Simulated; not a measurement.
# LuAs (Fm-3m): phonon-mediated transition temperature, part 2 of 2

Each step names its level of theory.

So far, coupling constant λ: step 2 (coupling and resistivity: PseudoDojo files) 0.106. Also log mean phonon energy ħω_log (meV): step 2 17.9.

### 3. Resistivity: finite displacements

Finite displacements in a supercell are the other road to force constants and couplings; here with the base functional.

This step: DFT PBEsol, scalar-relativistic, plane waves, PAW.

Contents of input.yaml:

```yaml
crystal:
  lattice:
    - [0.0, 2.8047991491, 2.8047991491]
    - [2.8047991491, 0.0, 2.8047991491]
    - [2.8047991491, 2.8047991491, 0.0]
  atoms:
    - { symbol: Lu, position: [0.5, 0.5, 0.5] }
    - { symbol: As, position: [0.0, 0.0, 0.0] }
kpoints:
  mp_grid: { grid: [8, 8, 8] }
hamiltonian:
  xc: pbesol
scf:
  occupations: { method: methfessel_paxton, width: 0.2 }
output:
  eigenvalues: true
phonons:
  method: fd
  supercell: [2, 2, 2]
  temperatures: { t_max: 1000, t_step: 50 }
  qpath:
    path:
      - [[0.0, 0.0, 0.0], [0.5, 0.0, 0.5], [0.625, 0.25, 0.625]]
      - [[0.375, 0.375, 0.75], [0.0, 0.0, 0.0], [0.5, 0.5, 0.5], [0.5, 0.25, 0.75], [0.5, 0.0, 0.5]]
    npoints: 10
  electrical_resistivity:
    mesh: [12, 12, 12]
    temperatures: [20.0, 50.0, 80.0, 100.0, 150.0, 200.0, 273.0, 300.0, 400.0, 500.0, 600.0, 800.0]
  superconductivity: { mesh: [12, 12, 12], eliashberg_equations: false }
```

Run with:

```console
dft run input.yaml --threads 4 --pin off --max-ram 10240MiB --backend cpu --events-out ev --progress --plain --runs-dir out
```

Numbers of over 12 decimals in the logs are rounded to 6 here.

What it wrote:

```text
[...]
Crystal: 16 atoms, lattice volume = 353.041 Å³
Basis set: ecut = 420 eV, 6855 PW (Γ), exchange–correlation on 108×108×108 points (8 copies of the dense FFT grid, shifted against one another)
Bands: 192, of which v1, the nominal top of the filled ones, is band 160 counted from 1 (159 counted from 0)
Symmetry: 384 space group operations
k-points: 8 of 64
[...]
SCF iter   1: F=—  HF=-155419.533843 eV  |F-HF|=—  |Δ(HF+E_count)|=         —  Δρ=2.65e-8  dr2=1.94e-12  ethr=1.00e-12  ⟨swp⟩=3.0  Hψ=3848  notcnv=0
[...]
SCF iter   2: F=-155419.533843 eV  HF=-155419.533843 eV  |F-HF|=2.91e-11  |Δ(HF+E_count)|=  2.91e-11  S|Δr|=    0.00e0  Δρ=1.15e-8  dr2=3.37e-13  ethr=1.00e-12  ⟨swp⟩=5.0  Hψ=5949  notcnv=0
SCF 1 converged in 2 iterations: F = -155419.533843 eV  dr2 = 3.37e-13
[...]
Crystal: 2 atoms, lattice volume = 44.130 Å³
Basis set: ecut = 420 eV, 869 PW (Γ), exchange–correlation on 54×54×54 points (8 copies of the dense FFT grid, shifted against one another)
Bands: 24, of which v1, the nominal top of the filled ones, is band 20 counted from 1 (19 counted from 0)
Symmetry: 48 space group operations
k-points: 29 of 512
[...]
SCF iter   2: F=-19427.441730 eV  HF=-19427.441730 eV  |F-HF|=7.28e-12  |Δ(HF+E_count)|=   5.30e-7  S|Δr|=    0.00e0  Δρ=9.10e-8  dr2=2.43e-12  ethr=1.00e-12  ⟨swp⟩=7.8  Hψ=3625  notcnv=0
SCF 2 converged in 2 iterations: F = -19427.441730 eV  dr2 = 2.43e-12
[...]
Symmetry: 8 space group operations
k-points: 13 of 64 (time reversal used)
[...]
SCF iter   8: F=-155419.533818 eV  HF=-155419.533818 eV  |F-HF|=2.91e-11  |Δ(HF+E_count)|=  2.91e-11  S|Δr|=    0.00e0  Δρ=3.66e-8  dr2=4.93e-12  ethr=1.00e-12  ⟨swp⟩=8.4  Hψ=16809  notcnv=0
SCF 3 converged in 8 iterations: F = -155419.533818 eV  dr2 = 4.93e-12
[...]
SCF iter   9: F=-155419.533819 eV  HF=-155419.533819 eV  |F-HF|=5.82e-11  |Δ(HF+E_count)|=  5.82e-11  S|Δr|=    0.00e0  Δρ=3.12e-8  dr2=4.61e-12  ethr=1.00e-12  ⟨swp⟩=8.1  Hψ=17125  notcnv=0
SCF 4 converged in 9 iterations: F = -155419.533819 eV  dr2 = 4.61e-12
[...]
SCF iter   1: F=—  HF=-19427.444262 eV  |F-HF|=—  |Δ(HF+E_count)|=         —  Δρ=1.56e-3  dr2=9.74e-4  ethr=1.77e-3  ⟨swp⟩=5.4  Hψ=3276  notcnv=0
[...]
SCF iter   8: F=-19427.441730 eV  HF=-19427.441730 eV  |F-HF|=1.82e-11  |Δ(HF+E_count)|=  4.73e-11  S|Δr|=    0.00e0  Δρ=1.63e-7  dr2=3.47e-12  ethr=1.00e-12  ⟨swp⟩=5.0  Hψ=2792  notcnv=0
SCF 5 converged in 8 iterations: F = -19427.441730 eV  dr2 = 3.47e-12
NSCF: frozen V_eff on 29 k-points
[...]
SCF converged after 2 iterations
[...]
Free energy (F): -155419.533843 eV
[...]
Internal energy: -155419.532721 eV  (E = F + TS)
E sigma→0 (E₀):  -155419.533563 eV
Entropy (-TS):   -0.001122 eV (-0.070 meV/atom)
Fermi energy:    13.874009 eV
[...]
--- Band table (eV; the first three rows and the last of 8) ---
  k-point 0: bands = [... 156 lower, 13.1054, 13.2817, 13.2817, 13.2817, 14.6508, 14.6508, 14.6508, 15.4049, ... 28 higher]
  k-point 1: bands = [... 156 lower, 12.8449, 13.0402, 13.7252, 13.7252, 14.2268, 14.2268, 14.2268, 15.7669, ... 28 higher]
  k-point 2: bands = [... 156 lower, 12.6724, 12.6724, 12.6724, 12.6724, 15.4278, 15.4278, 15.4278, 15.4278, ... 28 higher]
  k-point 7: bands = [... 156 lower, 12.4578, 12.4578, 12.4578, 12.4578, 15.4904, 15.4904, 15.4904, 15.4904, ... 28 higher]
--- Phonons: 2 displaced members + reference (amplitude 0.0025 Å, Σ member SCF iterations 17) ---
  symmetry images taken by strict's conditions (phonons.symmetry_images: auto; settled by the scattering of the electrons by the phonons, which is asked for)
  ASR residual: 4.558e-4 → 0.000e0 eV/Å²; symmetrization residual: 1.575e-4 eV/Å²
  largest component of a force at the reference: 2.1e-28 eV/Å
  ASR residual per site (eV/Å²): 4.56e-4 3.80e-4
  Γ frequencies (cm⁻¹): 0.00 0.00 0.00 176.84 176.84 176.84
[...]
--- Electrical resistivity: potentials and phonons of a 2×2×2 supercell ---
[...]
at the Fermi level of each mesh (of a tensor a third of its trace):
[...]
12×12×12                     0.1072              2.6763    0.1055    0.1126          17.863
          6×6×6                     0.1399              2.2335    0.1258    0.1279          19.081
          3×3×3                     0.1821              1.9473    0.1062    0.1150          18.256
  resistivity on the deck's mesh, µΩ·cm:
[...]
20.00     3.6047e-2              no     3.6047e-2     3.6047e-2     3.6048e-2       5.7677e-2         4.6024e-2
     50.00     6.3885e-1              no     6.3885e-1     6.3885e-1     6.3886e-1       8.8580e-1         6.4200e-1
     80.00      2.3184e0              no      2.3184e0      2.3184e0      2.3184e0        2.7472e0          2.2333e0
    100.00      3.7707e0              no      3.7707e0      3.7707e0      3.7708e0        4.1949e0          3.6023e0
    150.00      7.5048e0              no      7.5048e0      7.5048e0      7.5049e0        7.8372e0          7.1259e0
    200.00      1.1049e1              no      1.1049e1      1.1049e1      1.1049e1        1.1347e1          1.0481e1
    273.00      1.5979e1              no      1.5979e1      1.5979e1      1.5979e1        1.6299e1          1.5157e1
    300.00      1.7761e1              no      1.7761e1      1.7761e1      1.7761e1        1.8101e1          1.6848e1
    400.00      2.4262e1              no      2.4262e1      2.4262e1      2.4262e1        2.4699e1          2.3021e1
    500.00      3.0680e1              no      3.0680e1      3.0679e1      3.0680e1        3.1244e1          2.9114e1
    600.00      3.7043e1              no      3.7043e1      3.7043e1      3.7044e1        3.7760e1          3.5153e1
    800.00      4.9623e1              no      4.9623e1      4.9623e1      4.9623e1        5.0708e1          4.7074e1
[...]
vibrations of 8 cells: unjudged by the run; compare a larger repeat
[...]
--- Superconductivity: potentials and phonons of a 2×2×2 supercell ---
[...]
mesh         λ    ħω_log (meV)  μ* declared at (meV)
       12×12×12    0.1055          17.863               20.252
          6×6×6    0.1258          19.081               20.778
          3×3×3    0.1062          18.256               19.409
  λ by the species' shares of the modes' patterns: Lu 0.0356, As 0.0700
[...]
0.08      0.000         0.000             -             -             -             -              -
      0.10          -             -             -             -             -             -              -
      0.12          -             -             -             -             -             -              -
      0.13          -             -             -             -             -             -              -
      0.14          -             -             -             -             -             -              -
      0.16          -             -             -             -             -             -              -
      0.20          -             -             -             -             -             -              -
[...]
vibrations of 8 cells: unjudged by the run; compare a larger repeat
[...]
```

Run time: 1.7 min. Hardware: 4 threads of Arm Neoverse V2, shared host; peak memory 1.9 GiB.

This step gave:

| Property | Result |
| --- | --- |
| gap by band count | 1.42e-14 eV |
| volume per atom | 22.07 Å³ |
| highest frequency, solved or plainly interpolated | 200.5 cm⁻¹ |
| resistivity at 300 K | 17.76 μΩ cm |
| coupling constant λ | 0.1055 |
| density of states at the Fermi level | 0.1072 states/eV a spin and cell |
| log mean phonon energy ħω_log | 17.86 meV |
| transport coupling constant λ_tr | 0.1126, 0.1126, 0.1126 (xx, yy, zz) |
| Drude plasma energy | 2.676, 2.676, 2.676 eV (xx, yy, zz) |
| resistivity times mean free path | 53.32, 53.32, 53.32 × 10⁻¹⁶ Ω m² (xx, yy, zz) |
| second-moment phonon energy ħω₂ | 20.25 meV |
| coupling λ by branch | 0.00634, 0.00652, 0.012, 0.0406, 0.0219, 0.0182 (branches by rank of frequency) |

An empty cell: under 1 mK by a formula, or no transition down to the floor of the Eliashberg search. Transition temperatures:

```csv
μ*,McMillan Tc (K),Allen–Dynes Tc (K)
0.08,-,-
0.1,-,-
0.12,-,-
0.13,-,-
0.14,-,-
0.16,-,-
0.2,-,-
```

### 4. Electron–phonon run: r2SCAN at its own relaxed cell

The functional sets the lattice constant, the bands and the force constants.

This step: DFT r2SCAN, scalar-relativistic, plane waves, PAW.

Changes to input.yaml since step 3:

```diff
@@ -2,5 +2,5 @@
   lattice:
-    - [0.0, 2.8047991491, 2.8047991491]
-    - [2.8047991491, 0.0, 2.8047991491]
-    - [2.8047991491, 2.8047991491, 0.0]
+    - [0.0, 2.8383130241, 2.8383130241]
+    - [2.8383130241, 0.0, 2.8383130241]
+    - [2.8383130241, 2.8383130241, 0.0]
   atoms:
@@ -9,5 +9,5 @@
 kpoints:
-  mp_grid: { grid: [8, 8, 8] }
+  mp_grid: { grid: [6, 6, 6] }
 hamiltonian:
-  xc: pbesol
+  xc: r2scan
 scf:
@@ -17,4 +17,4 @@
 phonons:
-  method: fd
-  supercell: [2, 2, 2]
+  method: dfpt
+  qmesh: [2, 2, 2]
   temperatures: { t_max: 1000, t_step: 50 }
```

What it wrote:

```text
[...]
Crystal: 2 atoms, lattice volume = 45.731 Å³
Basis set: ecut = 500 eV, 1211 PW (Γ), exchange–correlation on 150×150×150 points (125 copies of the dense FFT grid, shifted against one another)
Bands: 24, of which v1, the nominal top of the filled ones, is band 20 counted from 1 (19 counted from 0)
Symmetry: 48 space group operations
k-points: 30 of 216 (irreducible under 8 space group operations, time reversal used)
[...]
SCF iter   1: F=—  HF=-19611.684930 eV  |F-HF|=—  |Δ(HF+E_count)|=         —  Δρ=9.19e-3  dr2=4.10e-2  dr2_τ=1.77e-2  ethr=1.77e-3  ⟨swp⟩=5.2  Hψ=3459  notcnv=0
[...]
SCF iter   9: F=-19611.683327 eV  HF=-19611.683327 eV  |F-HF|=0.00e0  |Δ(HF+E_count)|=  5.82e-11  S|Δr|=    0.00e0  Δρ=1.05e-7  dr2=3.54e-12  dr2_τ=4.55e-13  ethr=1.00e-12  ⟨swp⟩=7.4  Hψ=5172  notcnv=0
SCF 1 converged in 9 iterations: F = -19611.683327 eV  dr2 = 3.54e-12
[...]
Basis set: ecut = 500 eV, 1211 PW (Γ), exchange–correlation on 120×120×120 points (64 copies of the dense FFT grid, shifted against one another)
k-points: 16 of 216
[...]
SCF iter   5: F=-19611.683326 eV  HF=-19611.683326 eV  |F-HF|=0.00e0  |Δ(HF+E_count)|=  7.28e-12  S|Δr|=    0.00e0  Δρ=2.43e-7  dr2=5.66e-12  dr2_τ=4.07e-12  ethr=1.00e-12  ⟨swp⟩=3.7  Hψ=1514  notcnv=0
SCF 2 converged in 5 iterations: F = -19611.683326 eV  dr2 = 5.66e-12
[...]
DFPT response loops at Γ: preconditioner auto → Kerker (q_TF=auto, 2.668 Å⁻¹) (partly filled bands, converged f_vac=0.000); β = 1.00, the filter's whole step (`scf.mixing.beta` (0.50) is not read by the response loops under this deck's `scf.mixing.preconditioner`; to damp them name `kerker` or `kerker_dos`, under which they read `scf.mixing.beta`, and type it under 1.00, their step now; both keys bind the ground state too); Broyden in place of MSR1
[...]
SCF iter   1: F=—  HF=-19611.685044 eV  |F-HF|=—  |Δ(HF+E_count)|=         —  Δρ=9.19e-3  dr2=4.10e-2  dr2_τ=1.77e-2  ethr=1.77e-3  ⟨swp⟩=5.2  Hψ=1834  notcnv=0
[...]
SCF iter   9: F=-19611.683327 eV  HF=-19611.683327 eV  |F-HF|=3.64e-12  |Δ(HF+E_count)|=  6.18e-11  S|Δr|=    0.00e0  Δρ=1.09e-7  dr2=3.99e-12  dr2_τ=4.45e-13  ethr=1.00e-12  ⟨swp⟩=3.2  Hψ=1637  notcnv=0
SCF 3 converged in 9 iterations: F = -19611.683327 eV  dr2 = 3.99e-12
[...]
SCF converged after 9 iterations
[...]
Free energy (F): -19611.683327 eV
[...]
Internal energy: -19611.685314 eV  (E = F + TS)
E sigma→0 (E₀):  -19611.683823 eV
Entropy (-TS):   0.001987 eV (0.993 meV/atom)
Fermi energy:    13.255361 eV
[...]
--- Band table (eV; the first three rows and the last of 30) ---
  k-point 0: bands = [... 16 lower, 8.5171, 13.9585, 13.9585, 13.9585, 15.1944, 15.1944, 15.1944, 16.0239]
  k-point 1: bands = [... 16 lower, 8.5175, 11.8150, 12.7489, 12.7489, 15.7063, 15.7360, 15.7360, 17.6994]
  k-point 2: bands = [... 16 lower, 8.5183, 9.4273, 11.5856, 11.5856, 16.3343, 16.9399, 16.9399, 20.0993]
  k-point 29: bands = [... 16 lower, 8.5110, 10.1607, 10.9552, 11.0188, 15.3497, 17.1113, 17.9667, 18.8829]
--- Phonons (Γ-DFPT): 2 representative perturbations + reference, on 30 of 216 k-points (Σ response iterations 21) ---
  k mesh reduced under 8 symmetry operations, with k and −k counted as one. Each operation leaves every solved perturbation unchanged. A smaller set is not considered because the functional reads the kinetic-energy density
  ASR residual: 1.594e-4 → 0.000e0 eV/Å²; symmetrization residual: 9.444e-7 eV/Å²
  ASR residual per site (eV/Å²): 7.39e-5 1.59e-4
  Γ frequencies (cm⁻¹): 0.00 0.00 0.00 163.02 163.02 163.02
--- Phonons (arbitrary-q DFPT): 3 irreducible q on the 2×2×2 mesh ---
[...]
interpolated dispersion: 62 rows × 6 modes
[...]
--- Electrical resistivity: potentials and phonons of a 2×2×2 supercell ---
[...]
at the Fermi level of each mesh (of a tensor a third of its trace):
[...]
12×12×12                     0.0809              2.0739    0.0930    0.0969          18.378
          6×6×6                     0.0834              1.6883    0.0881    0.0896          19.160
          3×3×3                     0.1663              1.8969    0.0749    0.0924          16.924
  resistivity on the deck's mesh, µΩ·cm:
[...]
20.00     4.8819e-2              no     4.8819e-2     4.8820e-2     4.8818e-2       7.0958e-2         5.6301e-2
     50.00     8.8586e-1              no     8.8586e-1     8.8586e-1     8.8585e-1        1.2016e0         8.7431e-1
     80.00      3.3919e0              no      3.3919e0      3.3919e0      3.3919e0        3.9227e0          3.2818e0
    100.00      5.5323e0              no      5.5323e0      5.5324e0      5.5323e0        6.0146e0          5.3345e0
    150.00      1.0944e1              no      1.0944e1      1.0944e1      1.0944e1        1.1234e1          1.0530e1
    200.00      1.6022e1              no      1.6022e1      1.6022e1      1.6022e1        1.6225e1          1.5409e1
    273.00      2.2965e1              no      2.2965e1      2.2965e1      2.2965e1        2.3164e1          2.2069e1
    300.00      2.5430e1              no      2.5430e1      2.5430e1      2.5430e1        2.5649e1          2.4431e1
    400.00      3.4216e1              no      3.4216e1      3.4216e1      3.4216e1        3.4569e1          3.2833e1
    500.00      4.2599e1              no      4.2599e1      4.2599e1      4.2599e1        4.3139e1          4.0830e1
    600.00      5.0680e1              no      5.0680e1      5.0680e1      5.0680e1        5.1436e1          4.8510e1
    800.00      6.6141e1              no      6.6141e1      6.6141e1      6.6141e1        6.7380e1          6.3136e1
[...]
vibrations of 8 cells: unjudged by the run; compare a larger repeat
[...]
--- Superconductivity: potentials and phonons of a 2×2×2 supercell ---
[...]
mesh         λ    ħω_log (meV)  μ* declared at (meV)
       12×12×12    0.0930          18.378               20.115
          6×6×6    0.0881          19.160               20.398
          3×3×3    0.0749          16.924               17.768
  λ by the species' shares of the modes' patterns: Lu 0.0261, As 0.0669
[...]
0.08      0.000         0.000             -             -             -             -              -
      0.10          -             -             -             -             -             -              -
      0.12          -             -             -             -             -             -              -
      0.13          -             -             -             -             -             -              -
      0.14          -             -             -             -             -             -              -
      0.16          -             -             -             -             -             -              -
      0.20          -             -             -             -             -             -              -
[...]
vibrations of 8 cells: unjudged by the run; compare a larger repeat
[...]
```

It took 2.2 min on 4 threads; peak memory 2.8 GiB; 8.6 min of CPU time.

This step gave:

```
volume per atom                                   : 22.87 Å³
zero point energy                                 : 0.05014 eV/cell
highest frequency, solved or plainly interpolated : 204.6 cm⁻¹
Debye temperature (second moment)                 : 264 K
resistivity at 300 K                              : 25.43 μΩ cm
coupling constant λ                               : 0.09302
density of states at the Fermi level              : 0.08087 states/eV a spin and cell
log mean phonon energy ħω_log                     : 18.38 meV
transport coupling constant λ_tr                  : 0.09693, 0.09693, 0.09693 (xx, yy, zz)
Drude plasma energy                               : 2.074, 2.074, 2.074 eV (xx, yy, zz)
resistivity times mean free path                  : 82.94, 82.94, 82.94 × 10⁻¹⁶ Ω m² (xx, yy, zz)
second-moment phonon energy ħω₂                   : 20.11 meV
coupling λ by branch                              : 0.00354, 0.00314, 0.00791, 0.0413, 0.0246, 0.0126 (branches by rank of frequency)
```

An empty cell: under 1 mK by a formula, or no transition down to the floor of the Eliashberg search. Transition temperatures:

```csv
μ*,McMillan Tc (K),Allen–Dynes Tc (K)
0.08,-,-
0.1,-,-
0.12,-,-
0.13,-,-
0.14,-,-
0.16,-,-
0.2,-,-
```

The Eliashberg function α²F by phonon energy; read off at these points:

```csv
phonon energy (meV),α²F,α²F tr
1.50,0,0
2.00,1.4e-4,1.0e-4
2.50,2.9e-4,1.9e-4
3.00,0.00101,7.7e-4
3.50,0.00128,9.8e-4
4.00,0.00156,0.00136
4.50,0.00216,0.00204
5.00,0.00265,0.00253
5.50,0.00305,0.00295
6.00,0.00342,0.00332
6.50,0.00384,0.00374
7.00,0.00412,0.00425
7.50,0.00437,0.00506
8.00,0.0048,0.00614
8.50,0.00502,0.00705
9.00,0.00680,0.0103
9.50,0.0114,0.0159
10.00,0.0110,0.0140
10.50,0.0116,0.0147
11.00,0.0053,0.0072
11.50,0.00411,0.00530
12.00,0.00384,0.00487
12.50,0.00429,0.00494
13.00,0.00459,0.0049
13.50,0.00494,0.0049
14.00,0.00573,0.00526
14.50,0.00973,0.00829
15.00,0.00490,0.00463
15.50,0.00255,0.00232
16.00,0.00114,0.00109
16.50,2.5e-4,3.5e-4
17.00,0,2.7e-5
17.50,0,0
18.00,0,0
18.50,0,0
19.00,0,0
19.50,0,0
20.00,0,0
20.50,0.0988,0.122
21.00,0.419,0.457
21.29,0.855,0.670
21.50,0.595,0.516
22.00,0.195,0.210
22.50,0.102,0.122
23.00,0.0755,0.0933
23.50,0.0628,0.0765
24.00,0.0510,0.0647
24.50,0.0119,0.0232
25.00,0.00228,0.00527
25.50,4.8e-5,1.8e-4
```

Eliashberg function α²F against phonon energy; read off at these points:

```csv
phonon energy (meV),α²F,Lu,As
1.50,0,0,0
2.00,1.4e-4,1.0e-4,0
2.50,2.9e-4,2.0e-4,1.0e-4
3.00,0.00101,7.4e-4,3.0e-4
3.50,0.00128,9.0e-4,3.8e-4
4.00,0.00156,0.00113,4.3e-4
4.50,0.00216,0.00156,5.8e-4
5.00,0.00265,0.00193,7.0e-4
5.50,0.00305,0.00225,8.0e-4
6.00,0.00342,0.00252,9.0e-4
6.50,0.00384,0.00284,9.7e-4
7.00,0.00412,0.0031,0.001
7.50,0.00437,0.00327,0.00107
8.00,0.0048,0.00361,0.0011
8.50,0.00502,0.00386,0.00116
9.00,0.00680,0.00538,0.00142
9.50,0.0114,0.00932,0.00209
10.00,0.0110,0.00912,0.0019
10.50,0.0116,0.00983,0.00178
11.00,0.0053,0.0044,9.0e-4
11.50,0.00411,0.00356,6.0e-4
12.00,0.00384,0.00333,6.0e-4
12.50,0.00429,0.00369,6.0e-4
13.00,0.00459,0.00399,6.0e-4
13.50,0.00494,0.00438,5.6e-4
14.00,0.00573,0.00523,5.0e-4
14.50,0.00973,0.00930,5.0e-4
15.00,0.00490,0.00466,2.4e-4
15.50,0.00255,0.00245,1.0e-4
16.00,0.00114,0.00111,2.3e-5
16.50,2.5e-4,2.5e-4,0
17.00,0,0,0
17.50,0,0,0
18.00,0,0,0
18.50,0,0,0
19.00,0,0,0
19.50,0,0,0
20.00,0,0,0
20.50,0.0988,0.0211,0.0777
21.00,0.419,0.0758,0.343
21.29,0.855,0.152,0.703
21.50,0.595,0.104,0.491
22.00,0.195,0.0360,0.159
22.50,0.102,0.0205,0.0819
23.00,0.0755,0.0154,0.0602
23.50,0.0628,0.0104,0.0524
24.00,0.0510,0.00692,0.0441
24.50,0.0119,0.00239,0.00954
25.00,0.00228,4.9e-4,0.00179
25.50,4.8e-5,1.6e-5,3.2e-5
```

Twice the integral of α²F/ω over this curve gives λ = 0.093, half of it from below 21.5 meV. The Eliashberg function α²F (α²F) has its highest peak at 21.3 meV.

### 5. What came out

```yaml
meshes: q 2×2×2, k 6×6×6, scattering 12×12×12
coupling_constant_lambda: 0.0930
log_mean_phonon_energy_omega_log: 18.4 meV
```

**Reading.** In the last run (r2SCAN, q 2×2×2, k 6×6×6, scattering 12×12×12), with λ = 0.093 and ħω_log = 18.4 meV, Tc at μ* = 0.13 is under 1 mK by the formulas. In that run Allen and Dynes's formula gives no transition above 0.05 K at μ* = 0.10 or more. By the run's own test λ is not converged in the fine mesh: it moves by 5 % between the two finest, and by up to 19 % in the other runs. The run's transport test calls it not converged in the mesh; ρ(300 K) moves by 38 % in the component that moves most. These meshes are coarse. Over the runs, λ takes the values 0.106, 0.105 and 0.0930, in the order shown. The crystal may be a metal at this level alone.  μ* is a typed number, phonons are harmonic, and spin fluctuations are left out; with λ this near or under μ*(1 + 0.62 λ), the formulas give Tc only to its order of magnitude, or none.

[Logs are printed without paths, hosts, clocks, repeated set-up lines and the standing remarks that a program may print on its own settings, such as how far it seeks lower states.]

[Hosts, paths, dates, database ids (printed as entryN), source tags and the programs' standing remarks are cut or masked in the printed files.]
